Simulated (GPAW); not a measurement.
Records of electronic-structure calculations.

```
Mo on a W site in NaWO3: the Mo L₃ absorption edge
1.0
     3.86000    3.86000    3.86000
    -3.86000    3.86000   -3.86000
    -3.86000   -3.86000    3.86000
Mo W Na O
1 3 4 12
Direct
  0.49937 0.00039 0.00057
  0.49932 0.50030 0.50053
  0.99926 0.00005 0.50022
  0.99932 0.50005 0.00027
  0.99992 0.00004 0.00006
  0.00014 0.50034 0.50033
  0.49983 0.00001 0.50013
  0.49988 0.50016 0.00010
  0.24733 0.74825 0.00005
  0.24956 0.25084 0.50143
  0.74906 0.74948 0.49951
  0.75134 0.25276 0.00154
  0.49871 0.25165 0.25239
  0.49975 0.74911 0.74845
  0.99936 0.25000 0.75048
  0.99961 0.75051 0.25023
  0.24737 0.00010 0.74861
  0.24991 0.50059 0.25013
  0.75080 0.99996 0.25213
  0.74891 0.49997 0.75057
# method: X-ray absorption from dipole matrix elements to empty bands, plane-wave PAW PBE (and 2 further levels or steps)
# program: GPAW 26.7.0
# settings of one run: absorber element Mo, edge L3, core hole XCH, cutoff 450 eV, 3×3×3 k-mesh, smearing width 0.1 eV, charge keyword -1 e, hole distance 6.686 Å, k mesh spectrum 4×4×4, empty bands 129, core width tabulated 1.78 eV
# cost: 7 runs, 31 min in all on 4 MPI ranks of Arm Neoverse V1, shared host (the runs of this entry)
# notes: The database entry behind the starting cell is an old determination (1949). Only the L₃ part is meant: spin–orbit coupling of the core level isn’t computed and the L₂ copy isn’t added. The script folds with a Gaussian, whereas the core hole’s own line is a Lorentzian, so the onset is too steep and the first peak too high.
# absorber and edge: Mo L₃, atom 1 of the ground-state input (counted from 1)
# surroundings: 6 O at 1.94 Å (octahedral; the defect atom itself)
# highest intensity below 24 eV: 3.4 eV above the zero, height 3.72
```

[Logs are printed without paths, hosts, clocks, repeated set-up lines and the standing remarks that a program may print on its own settings, such as how far it seeks lower states.]

[Hosts, paths, dates, database ids (printed as entryN), source tags and the programs' standing remarks are cut or masked in the printed files.]

[Lists of maxima count a maximum above −3 eV only where it reaches 4 % of the highest in the window and stands out from its surroundings by 2 % of it (1.5 % where it reaches 55 %); shoulders and weaker maxima are passed over, and of the rest the first, up to two pre-edge ones and the few strongest are named.]
